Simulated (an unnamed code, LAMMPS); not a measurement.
# An extra electron or hole in glassy 63SiO2-22Al2O3-15ZnO (mol %) (89 atoms)

Does an extra electron or hole in glassy 63SiO2-22Al2O3-15ZnO (mol %) (89 atoms) stay spread out, or do the atoms trap it?

Main program and level: unnamed code; Kohn-Sham DFT, RPBE, PAW (set soft_2), plane waves.

**1. Set-up**

The cell holds 89 atoms: 17 Si, 12 Al, 4 Zn and 56 O. Cell: a = 10.306 Å, b = 10.306 Å, c = 10.306 Å, α = 90.0°, β = 90.0°, γ = 90.0°. 89 atoms (17 Si, 12 Al, 4 Zn, 56 O) placed at random at 2.7 g/cm³, melted at 4000 K for 10 ps at fixed volume with the Morse and Coulomb pair potential with partial charges (Pedone, Malavasi, Menziani, Cormack and Segre, J. Phys. Chem. B 110, 11780 (2006)). Quenched from 4000 K to 300 K at 20 K/ps and fixed volume, held 10 ps at zero pressure, then minimised at fixed cell.

What the set-up can't give: The quench rate of 20 K/ps is many orders above laboratory rates, so the cell is likely richer in defects and strain than a real sample. The network of bonds at the start is that of the classical potential that made the cell, and needn't be the one that DFT or experiment would give. Sampling is at Γ alone, for a cell whose shortest periodic width is 10 Å.

**2. Single point at the start**

The forces at the start show how far the geometry lies from a minimum of this functional.

input.yaml

```yaml
crystal:
  lattice:
    - [10.30616, 0.0, 0.0]
    - [0.0, 10.30616, 0.0]
    - [0.0, 0.0, 10.30616]
  atoms:
    - { symbol: Si, position: [0.54994, 0.49358, 0.42014] }
    - { symbol: Si, position: [0.31588, 0.3303, 0.36618] }
    - { symbol: Si, position: [0.52718, 0.79906, 0.02477] }
    - { symbol: Si, position: [0.33712, 0.28466, 0.06318] }
    - { symbol: Si, position: [0.95795, 0.28152, 0.74261] }
    - { symbol: Si, position: [0.24736, 0.77921, 0.4581] }
    - { symbol: Si, position: [0.8298, 0.52808, 0.44395] }
    - { symbol: Si, position: [0.8395, 0.81803, 0.36493] }
    - { symbol: Si, position: [0.80003, 0.15099, 0.14692] }
    - { symbol: Si, position: [0.11684, 0.14179, 0.33289] }
    - { symbol: Si, position: [0.0865, 0.66021, 0.06893] }
    - { symbol: Si, position: [0.58185, 0.12722, 0.63099] }
    - { symbol: Si, position: [0.20224, 0.66408, 0.73624] }
    - { symbol: Si, position: [0.16104, 0.95082, 0.82072] }
    - { symbol: Si, position: [0.81657, 0.76354, 0.93745] }
    - { symbol: Si, position: [0.90379, 0.57223, 0.73337] }
    - { symbol: Si, position: [0.53513, 0.35573, 0.78073] }
    - { symbol: Al, position: [0.9307, 0.04605, 0.93391] }
    - { symbol: Al, position: [0.03039, 0.96526, 0.54622] }
    - { symbol: Al, position: [0.05633, 0.93723, 0.14603] }
    - { symbol: Al, position: [0.44633, 0.94644, 0.7742] }
    - { symbol: Al, position: [0.48806, 0.63131, 0.70117] }
    - { symbol: Al, position: [0.34521, 0.55794, 0.94386] }
    - { symbol: Al, position: [0.10434, 0.54527, 0.34508] }
    - { symbol: Al, position: [0.63237, 0.03229, 0.36306] }
    - { symbol: Al, position: [0.52591, 0.77054, 0.31734] }
    - { symbol: Al, position: [0.56897, 0.11159, 0.9483] }
    - { symbol: Al, position: [0.24803, 0.22185, 0.80884] }
    - { symbol: Al, position: [0.34634, 0.03598, 0.45544] }
    - { symbol: Zn, position: [0.38257, 0.00777, 0.16417] }
    - { symbol: Zn, position: [0.78701, 0.34717, 0.93622] }
    - { symbol: Zn, position: [0.8372, 0.17829, 0.45935] }
    - { symbol: Zn, position: [0.95922, 0.3966, 0.19877] }
    - { symbol: O, position: [0.67896, 0.76529, 0.00923] }
    - { symbol: O, position: [0.95764, 0.4686, 0.38678] }
    - { symbol: O, position: [0.17958, 0.59214, 0.96696] }
    - { symbol: O, position: [0.24285, 0.70794, 0.59164] }
    - { symbol: O, position: [0.44216, 0.05862, 0.58782] }
    - { symbol: O, position: [0.20315, 0.93274, 0.49156] }
    - { symbol: O, position: [0.06891, 0.55031, 0.17786] }
    - { symbol: O, position: [0.56469, 0.50358, 0.78743] }
    - { symbol: O, position: [0.85286, 0.90718, 0.90133] }
    - { symbol: O, position: [0.82077, 0.66592, 0.36867] }
    - { symbol: O, position: [0.05879, 0.98308, 0.7074] }
    - { symbol: O, position: [0.48371, 0.79753, 0.71647] }
    - { symbol: O, position: [0.10953, 0.26704, 0.73243] }
    - { symbol: O, position: [0.532, 0.60461, 0.30978] }
    - { symbol: O, position: [0.05515, 0.61474, 0.72615] }
    - { symbol: O, position: [0.94083, 0.69879, 0.01536] }
    - { symbol: O, position: [0.68002, 0.86721, 0.35486] }
    - { symbol: O, position: [0.70065, 0.45013, 0.41604] }
    - { symbol: O, position: [0.58867, 0.27946, 0.65053] }
    - { symbol: O, position: [0.31655, 0.29748, 0.21482] }
    - { symbol: O, position: [0.4852, 0.92769, 0.94348] }
    - { symbol: O, position: [0.46867, 0.0548, 0.3342] }
    - { symbol: O, position: [0.67565, 0.08037, 0.52189] }
    - { symbol: O, position: [0.4311, 0.15759, 0.04498] }
    - { symbol: O, position: [0.17539, 0.03086, 0.239] }
    - { symbol: O, position: [0.69187, 0.08826, 0.05565] }
    - { symbol: O, position: [0.39138, 0.41881, 0.0142] }
    - { symbol: O, position: [0.14436, 0.70373, 0.37715] }
    - { symbol: O, position: [0.22746, 0.44906, 0.39686] }
    - { symbol: O, position: [0.58098, 0.06529, 0.77471] }
    - { symbol: O, position: [0.3268, 0.57837, 0.77162] }
    - { symbol: O, position: [0.81855, 0.67113, 0.81253] }
    - { symbol: O, position: [0.61537, 0.28315, 0.89542] }
    - { symbol: O, position: [0.92843, 0.07194, 0.10519] }
    - { symbol: O, position: [0.09257, 0.9873, 0.95111] }
    - { symbol: O, position: [0.45782, 0.36889, 0.40753] }
    - { symbol: O, position: [0.05797, 0.25547, 0.26119] }
    - { symbol: O, position: [0.14357, 0.79485, 0.11426] }
    - { symbol: O, position: [0.38803, 0.8122, 0.40612] }
    - { symbol: O, position: [0.01222, 0.09105, 0.43482] }
    - { symbol: O, position: [0.84948, 0.55667, 0.59229] }
    - { symbol: O, position: [0.49468, 0.84486, 0.16983] }
    - { symbol: O, position: [0.28832, 0.04009, 0.79767] }
    - { symbol: O, position: [0.51851, 0.57473, 0.54778] }
    - { symbol: O, position: [0.90503, 0.42727, 0.8031] }
    - { symbol: O, position: [0.25276, 0.1876, 0.42046] }
    - { symbol: O, position: [0.3908, 0.29743, 0.77894] }
    - { symbol: O, position: [0.90964, 0.86329, 0.4966] }
    - { symbol: O, position: [0.90267, 0.18945, 0.85905] }
    - { symbol: O, position: [0.20315, 0.80528, 0.80878] }
    - { symbol: O, position: [0.81995, 0.30235, 0.11494] }
    - { symbol: O, position: [0.43882, 0.68442, 0.9857] }
    - { symbol: O, position: [0.75428, 0.12676, 0.29136] }
    - { symbol: O, position: [0.8859, 0.2608, 0.61467] }
    - { symbol: O, position: [0.92588, 0.87044, 0.24983] }
    - { symbol: O, position: [0.21695, 0.25034, 0.97243] }
kpoints:
  mp_grid: { grid: [1, 1, 1] }
hamiltonian:
  xc: rpbe
scf:
  occupations: { method: fixed }
output:
  forces: true
```

The run is started by

```console
$ dft run input.yaml --threads 4 --pin off --max-ram 12288MiB --backend cpu --events-out ev --progress --plain --runs-dir out
```

Numbers of over 12 decimals in the logs are rounded to 6 here.

The program printed:

```text
[...]
Pseudopotentials: kind: paw
Pseudopotential: Si, paw, valence charge 4, recommended cutoff 420 eV (normal), Si.paw
Pseudopotential: Al, paw, valence charge 3, recommended cutoff 420 eV (normal), Al.paw
Pseudopotential: Zn, paw, valence charge 12, recommended cutoff 420 eV (normal), Zn.paw
Pseudopotential: O, paw, valence charge 6, recommended cutoff 420 eV (normal), O.paw
[...]
Crystal: 89 atoms, lattice volume = 1094.689 Å³
Basis set: ecut = 420 eV, 21367 PW (Γ), exchange–correlation on 144×144×144 points (8 copies of the dense FFT grid, shifted against one another)
Bands: 333, of which v1, the nominal top of the filled ones, is band 244 counted from 1 (243 counted from 0)
Symmetry: 1 space group operations
Space group: P1 (ITA 1), of the structure as read, at distance tolerance 1.0e-4 Å
k-points: 1
[...]
Initial density: superposition of atomic densities (neutral atoms: chi_scale 0, normalization atom), corrected by the library's trained network
Initial wavefunctions: pseudopotential atomic-orbital guess
[...]
SCF iter   1: F=—  HF=-62606.179371 eV  |F-HF|=—  |Δ(HF+E_count)|=         —  Δρ=4.91e-3  dr2=2.81e-1  ethr=1.77e-3  ⟨swp⟩=5.0  Hψ=1163  notcnv=0  defer=87
preconditioner: auto → Resta (q_TF=auto, 2.385 Å⁻¹)  ε∞=3.3  [insulator: Δε(μ)=3.378 eV  Ē_g=16.315 eV  n_scr=250 (ndim 8)  ℏωp=24.8 eV  f_vac=0.124  ε∞_Penn≈3.3]
SCF iter   2: F=—  HF=-62606.138444 eV  |F-HF|=—  |Δ(HF+E_count)|=   4.09e-2  Δρ=2.28e-3  dr2=4.24e-2  ethr=5.76e-5  ⟨swp⟩=2.0  Hψ=532  notcnv=0  defer=87
SCF iter   3: F=—  HF=-62606.140318 eV  |F-HF|=—  |Δ(HF+E_count)|=   1.87e-3  Δρ=1.09e-3  dr2=1.39e-2  ethr=8.69e-6  ⟨swp⟩=3.0  Hψ=421  notcnv=0  defer=72
automatic band count: iteration 3 solves 318 bands in place of 333: the levels show a gap, and the empty bands left out lie too high to hold charge; the band table lists the bands solved (type scf.n_extra_bands for more)
SCF iter   4: F=—  HF=-62606.142074 eV  |F-HF|=—  |Δ(HF+E_count)|=   1.76e-3  Δρ=4.52e-4  dr2=1.67e-3  ethr=2.85e-6  ⟨swp⟩=2.0  Hψ=433  notcnv=0  defer=72
SCF iter   5: F=—  HF=-62606.141820 eV  |F-HF|=—  |Δ(HF+E_count)|=   2.53e-4  Δρ=1.62e-4  dr2=3.03e-4  ethr=3.42e-7  ⟨swp⟩=2.0  Hψ=437  notcnv=0  defer=72
[...]
SCF iter   9: F=—  HF=-62606.142328 eV  |F-HF|=—  |Δ(HF+E_count)|=   9.86e-7  Δρ=6.63e-6  dr2=3.16e-7  ethr=1.68e-10  ⟨swp⟩=2.0  Hψ=460  notcnv=0  defer=69
SCF iter  10: F=-62606.142328 eV  HF=-62606.142328 eV  |F-HF|=2.56e-8  |Δ(HF+E_count)|=   8.14e-8  Δρ=1.53e-6  dr2=2.77e-8  ethr=2.05e-11  ⟨swp⟩=3.0  Hψ=1006  notcnv=0
SCF 1 converged in 10 iterations: F = -62606.142328 eV  dr2 = 2.77e-8
[...]
SCF converged after 10 iterations
Free energy (F): -62606.142328 eV
Harris-Foulkes:  -62606.142328 eV  (|F-HF|=2.56e-8)
Internal energy: -62606.142328 eV  (E = F + TS)
E sigma→0 (E₀):  -62606.142328 eV
Fermi energy:    4.260219 eV
--- Per-component energies (eV) ---
[...]
Σ components = -62606.142328   (vs F -62606.142328, Δ=0.00e0)
--- Forces (eV/Å), atoms counted from 1 ---
  atom   1  Si    -0.60976837     2.50409851     0.28083236
  atom   2  Si    -0.66158866     0.32721596    -1.29241126
  atom   3  Si     0.46785295    -0.23428494    -1.18306144
  atom   4  Si    -0.48359972     0.42051131    -1.09624567
[...]
atom  89  O     -1.56211975    -0.50599094     0.26476698
  max |Σ_I F_I| component: 9.32e-5 eV/Å
```

Elapsed: 14 s, on 4 threads of Intel Xeon at 2.80GHz (Skylake/Cascade Lake), shared host; peak memory 1.3 GiB.

The r.m.s. force at the start is 0.89 eV/Å.

**3. Relaxation**

With the cell held, the atoms are moved downhill towards a nearby minimum.

input.yaml

```yaml
crystal:
  lattice:
    - [10.30616, 0.0, 0.0]
    - [0.0, 10.30616, 0.0]
    - [0.0, 0.0, 10.30616]
  atoms:
    [... the 89 atom lines of step 2 ...]
kpoints:
  mp_grid: { grid: [1, 1, 1] }
hamiltonian:
  xc: rpbe
scf:
  occupations: { method: fixed }
output:
  forces: true
relax:
  f_tol: 0.05
  max_steps: 120
```

The program printed:

```text
[...]
Crystal: 89 atoms, lattice volume = 1094.689 Å³
Basis set: ecut = 420 eV, 21367 PW (Γ), exchange–correlation on 144×144×144 points (8 copies of the dense FFT grid, shifted against one another)
Bands: 333, of which v1, the nominal top of the filled ones, is band 244 counted from 1 (243 counted from 0)
Symmetry: 1 space group operations
[...]
k-points: 1
[...]
SCF iter   1: F=—  HF=-62606.179370 eV  |F-HF|=—  |Δ(HF+E_count)|=         —  Δρ=4.91e-3  dr2=2.81e-1  ethr=1.77e-3  ⟨swp⟩=5.0  Hψ=1163  notcnv=0  defer=87
[...]
SCF iter   7: F=-62606.142325 eV  HF=-62606.142325 eV  |F-HF|=2.59e-7  |Δ(HF+E_count)|=   8.14e-6  Δρ=2.38e-5  dr2=6.11e-6  ethr=9.21e-9  ⟨swp⟩=4.0  Hψ=936  notcnv=0
SCF 1 converged in 7 iterations: F = -62606.142325 eV  dr2 = 6.11e-6
[...]
relax step   1: F+E_penalty+E_count = -62606.14232476 eV  Δ(F+E_penalty+E_count) = +0.000e0 eV  max|allowed force component| = 2.832e0 eV/Å  Δτ_max = 0.0000 Å  (7 SCF iters, dr2 threshold 6.25e-5 eV, accepted)
[... from here on, the SCF cycles and remarks between the steps are left out ...]
relax step   2: F+E_penalty+E_count = -62608.06200161 eV  Δ(F+E_penalty+E_count) = -1.920e0 eV  max|allowed force component| = 1.918e0 eV/Å  Δτ_max = 0.0764 Å  (6 SCF iters, dr2 threshold 1.00e-4 eV, accepted)
relax step   3: F+E_penalty+E_count = -62609.85736795 eV  Δ(F+E_penalty+E_count) = -1.795e0 eV  max|allowed force component| = 5.628e-1 eV/Å  Δτ_max = 0.1705 Å  (8 SCF iters, dr2 threshold 1.00e-4 eV, accepted)
relax step   4: F+E_penalty+E_count = -62610.19002369 eV  Δ(F+E_penalty+E_count) = -3.327e-1 eV  max|allowed force component| = 5.340e-1 eV/Å  Δτ_max = 0.2000 Å  (8 SCF iters, dr2 threshold 2.73e-5 eV, accepted)
relax step   5: F+E_penalty+E_count = -62610.28713631 eV  Δ(F+E_penalty+E_count) = -9.711e-2 eV  max|allowed force component| = 2.670e-1 eV/Å  Δτ_max = 0.0556 Å  (6 SCF iters, dr2 threshold 2.45e-5 eV, accepted)
relax step   6: F+E_penalty+E_count = -62610.40522107 eV  Δ(F+E_penalty+E_count) = -1.181e-1 eV  max|allowed force component| = 2.068e-1 eV/Å  Δτ_max = 0.2000 Å  (7 SCF iters, dr2 threshold 1.78e-5 eV, accepted)
relax step   7: F+E_penalty+E_count = -62610.45387231 eV  Δ(F+E_penalty+E_count) = -4.865e-2 eV  max|allowed force component| = 2.227e-1 eV/Å  Δτ_max = 0.0863 Å  (7 SCF iters, dr2 threshold 1.07e-5 eV, accepted)
relax step   8: F+E_penalty+E_count = -62610.49947761 eV  Δ(F+E_penalty+E_count) = -4.561e-2 eV  max|allowed force component| = 1.766e-1 eV/Å  Δτ_max = 0.0941 Å  (6 SCF iters, dr2 threshold 2.98e-5 eV, accepted)
relax step   9: F+E_penalty+E_count = -62610.54140045 eV  Δ(F+E_penalty+E_count) = -4.192e-2 eV  max|allowed force component| = 1.960e-1 eV/Å  Δτ_max = 0.2000 Å  (7 SCF iters, dr2 threshold 1.96e-5 eV, accepted)
relax step  10: F+E_penalty+E_count = -62610.55100718 eV  Δ(F+E_penalty+E_count) = -9.607e-3 eV  max|allowed force component| = 2.683e-1 eV/Å  Δτ_max = 0.0358 Å  (6 SCF iters, dr2 threshold 2.42e-5 eV, accepted)
relax step  11: F+E_penalty+E_count = -62610.55237737 eV  Δ(F+E_penalty+E_count) = -1.370e-3 eV  max|allowed force component| = 3.341e-1 eV/Å  Δτ_max = 0.2000 Å  (7 SCF iters, dr2 threshold 7.20e-5 eV, accepted)
relax step  12: F+E_penalty+E_count = -62610.56994497 eV  Δ(F+E_penalty+E_count) = -1.757e-2 eV  max|allowed force component| = 9.381e-2 eV/Å  Δτ_max = 0.0841 Å  (6 SCF iters, dr2 threshold 1.00e-4 eV, accepted)
relax step  13: F+E_penalty+E_count = -62610.59339341 eV  Δ(F+E_penalty+E_count) = -2.345e-2 eV  max|allowed force component| = 9.007e-2 eV/Å  Δτ_max = 0.2000 Å  (10 SCF iters, accepted)
relax step  14: F+E_penalty+E_count = -62610.61914184 eV  Δ(F+E_penalty+E_count) = -2.575e-2 eV  max|allowed force component| = 1.634e-1 eV/Å  Δτ_max = 0.1708 Å  (10 SCF iters, accepted)
relax step  15: F+E_penalty+E_count = -62610.67787538 eV  Δ(F+E_penalty+E_count) = -5.873e-2 eV  max|allowed force component| = 2.616e-1 eV/Å  Δτ_max = 0.1949 Å  (7 SCF iters, dr2 threshold 2.46e-5 eV, accepted)
relax step  16: F+E_penalty+E_count = -62610.75722050 eV  Δ(F+E_penalty+E_count) = -7.935e-2 eV  max|allowed force component| = 3.923e-1 eV/Å  Δτ_max = 0.1950 Å  (6 SCF iters, dr2 threshold 6.85e-5 eV, accepted)
relax step  17: F+E_penalty+E_count = -62610.83311218 eV  Δ(F+E_penalty+E_count) = -7.589e-2 eV  max|allowed force component| = 2.482e-1 eV/Å  Δτ_max = 0.1935 Å  (6 SCF iters, dr2 threshold 1.00e-4 eV, accepted)
relax step  18: F+E_penalty+E_count = -62610.85682531 eV  Δ(F+E_penalty+E_count) = -2.371e-2 eV  max|allowed force component| = 2.113e-1 eV/Å  Δτ_max = 0.0334 Å  (6 SCF iters, dr2 threshold 2.46e-5 eV, accepted)
relax step  19: F+E_penalty+E_count = -62610.80489647 eV  Δ(F+E_penalty+E_count) = +5.193e-2 eV  max|allowed force component| = 2.006e-1 eV/Å  Δτ_max = 0.2000 Å  (8 SCF iters, dr2 threshold 1.79e-5 eV, rejected (line search))
relax step  20: F+E_penalty+E_count = -62610.85613227 eV  Δ(F+E_penalty+E_count) = +6.930e-4 eV  max|allowed force component| = 5.099e-1 eV/Å  Δτ_max = 0.1000 Å  (10 SCF iters, rejected (line search))
relax step  21: F+E_penalty+E_count = -62610.88024866 eV  Δ(F+E_penalty+E_count) = -2.342e-2 eV  max|allowed force component| = 2.597e-1 eV/Å  Δτ_max = 0.0483 Å  (9 SCF iters, accepted)
relax step  22: F+E_penalty+E_count = -62610.89056137 eV  Δ(F+E_penalty+E_count) = -1.031e-2 eV  max|allowed force component| = 1.047e-1 eV/Å  Δτ_max = 0.1000 Å  (6 SCF iters, dr2 threshold 4.89e-5 eV, accepted)
relax step  23: F+E_penalty+E_count = -62610.89558250 eV  Δ(F+E_penalty+E_count) = -5.021e-3 eV  max|allowed force component| = 3.359e-2 eV/Å  Δτ_max = 0.0365 Å  (9 SCF iters, accepted)
SCF converged after 9 iterations
Free energy (F): -62610.895583 eV
[...]
Internal energy: -62610.895583 eV  (E = F + TS)
E sigma→0 (E₀):  -62610.895583 eV
Fermi energy:    4.129190 eV
[...]
--- Forces (eV/Å), atoms counted from 1 ---
  atom   1  Si     0.00599281    -0.02530737    -0.01469689
  atom   2  Si     0.00043330    -0.00174334     0.00353729
  atom   3  Si    -0.00159071     0.00349787     0.00644616
  atom   4  Si     0.00794146    -0.00035007    -0.00706874
  atom   5  Si     0.01468493    -0.00768273    -0.00459855
  atom   6  Si     0.00623138    -0.00633055    -0.00173413
  atom   7  Si    -0.00754920    -0.00436953    -0.02007500
  atom   8  Si     0.00019885     0.01276560    -0.01011399
  atom   9  Si    -0.00981281     0.00459483    -0.01741904
  atom  10  Si    -0.00160940     0.00213450     0.01653438
  atom  11  Si    -0.00299612     0.00828622     0.02988137
  atom  12  Si    -0.00261792     0.00883689     0.01399242
  atom  13  Si     0.01505069    -0.01095576     0.00144419
  atom  14  Si    -0.01297875     0.00361807     0.02054696
[...]
atom  88  O     -0.00047380    -0.01050657     0.00697834
  atom  89  O      0.00082331    -0.00017730    -0.00289401
  max |Σ_I F_I| component: 1.32e-4 eV/Å
--- Relaxed structure (23 steps of the walk, 21 accepted, 0 SCFs on fresh bases) ---
  F+E_penalty+E_count = -62610.89558250 eV   max|allowed force component| = 3.359e-2 eV/Å
  atoms:
    - { symbol: Si, position: [0.552838, 0.500557, 0.407340] }
    - { symbol: Si, position: [0.325202, 0.326042, 0.365755] }
    - { symbol: Si, position: [0.517574, 0.802791, 0.023986] }
    - { symbol: Si, position: [0.334148, 0.293377, 0.062346] }
[...]
- { symbol: O, position: [0.193310, 0.267265, 0.985877] }
```

Wall time 3.9 min (4 threads); peak memory 1.3 GiB; 13 min of CPU time.

The relaxation converged after 23 steps, 4.75 eV below its start, with a largest force component of 0.034 eV/Å.

[end of part 1 of 4]

[Logs are printed without paths, hosts, clocks, repeated set-up lines and the standing remarks that a program may print on its own settings, such as how far it seeks lower states.]

[Hosts, paths, dates, database ids (printed as entryN), source tags and the programs' standing remarks are cut or masked in the printed files.]
